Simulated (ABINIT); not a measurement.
Two runs on LiNbO3 (R3c).

It takes space group R3c (No. 161, trigonal). The conventional cell has a = 5.152 Å, b = 5.152 Å, c = 13.869 Å, α = 90.00°, β = 90.00°, γ = 120.00°. Nearest to Li lie 6 O at 2.07 to 2.24 Å. Nearest to Nb lie 6 O at 1.88 to 2.13 Å. Nearest to O lie 2 Nb at 1.88 to 2.13 Å and 2 Li at 2.07 to 2.24 Å. Farther neighbours and most contacts between anions are not listed.

```cif
data_structure
_symmetry_space_group_name_H-M 'P 1'
_symmetry_Int_Tables_number 1
_cell_length_a 5.4971
_cell_length_b 5.4971
_cell_length_c 5.4971
_cell_angle_alpha 55.883
_cell_angle_beta 55.883
_cell_angle_gamma 55.883
_cell_volume 106.25
loop_
_atom_site_label
_atom_site_type_symbol
_atom_site_fract_x
_atom_site_fract_y
_atom_site_fract_z
_atom_site_occupancy
Li1 Li 0.28150 0.28150 0.28150 1
Li2 Li 0.78150 0.78150 0.78150 1
Nb3 Nb 0.00006 0.00006 0.00006 1
Nb4 Nb 0.50006 0.50006 0.50006 1
O5 O 0.11231 0.35836 0.71959 1
O6 O 0.71959 0.11231 0.35836 1
O7 O 0.35836 0.71959 0.11231 1
O8 O 0.21959 0.85836 0.61231 1
O9 O 0.85836 0.61231 0.21959 1
O10 O 0.61231 0.21959 0.85836 1
```

The cell and positions come from the Crystallography Open Database and are kept as given unless a step says otherwise.

The first (ABINIT, G0W0 on PBE, norm-conserving files, 2×2×2 mesh, 95 bands, screening to 50.3 eV, Godby-Needs plasmon pole) moved the gap on the mesh from 3.62 eV to 5.42 eV.

What gap does the second give (ABINIT, G0W0 on PBE, norm-conserving files, 2×2×2 mesh, 181 bands, screening to 90.6 eV, Godby-Needs plasmon pole)?

5.09 eV, that is −0.33 eV from the first. More bands and a higher cutoff deepen the correlation part, unequally for the two edges.

The 2×2×2 mesh is coarse for this cell, which bears on the long-range parts of exchange and screening.

The many-body steps are scalar-relativistic: spin-orbit coupling is not in them.

Wall times in the study that this comes from, which may hold more runs than are used here (ABINIT, PBE, LiNbO3, 10 atoms, cutoff 37 Ha), on shared hosts:

| run | k-mesh | bands | screening cutoff | frequencies | hardware | wall time |
| --- | --- | --- | --- | --- | --- | --- |
| SCF | 4×4×4 | – | – | – | 8 MPI ranks of Arm Neoverse V2 | 53 s |
| states at fixed density | 2×2×2 | 574 | – | – | 4 MPI ranks × 2 threads of Arm Neoverse V2 | 3.9 min |
| screening | 2×2×2 | 95 | 1.9 Ha | plasmon pole | 8 MPI ranks of Arm Neoverse V2 | 14 s |
| G0W0 self-energy | 2×2×2 | 95 | 1.9 Ha | plasmon pole | 8 MPI ranks of Arm Neoverse V2 | 4.5 s |
| screening | 2×2×2 | 181 | 3.3 Ha | plasmon pole | 8 MPI ranks of Arm Neoverse V2 | 32 s |
| G0W0 self-energy | 2×2×2 | 181 | 3.3 Ha | plasmon pole | 8 MPI ranks of Arm Neoverse V2 | 7.8 s |

Each time is that of one step. Some steps read the files of earlier runs, which need not all be listed here.

[Paths, hosts, dates, memory and timing lines, banners, echoed tables and standing remarks are left out of the program output.]

[Logs are printed without paths, hosts, clocks, repeated set-up lines and the standing remarks that a program may print on its own settings, such as how far it seeks lower states.]

[Runs of the session that timed out or met a known fault of the program may be left out.]

[Hosts, paths, dates, database ids (printed as entryN), source tags and the programs' standing remarks are cut or masked in the printed files.]

[G0W0 gaps are taken among the corrected bands and points alone; a level outside them can change the order at an edge.]

[Where the unnamed code stands beside ABINIT at settings called matched, ABINIT's density can come from a denser mesh and the files from another edition; pairs whose starting gaps differed by over 0.03 eV were left out, so agreement reads better than it is.]
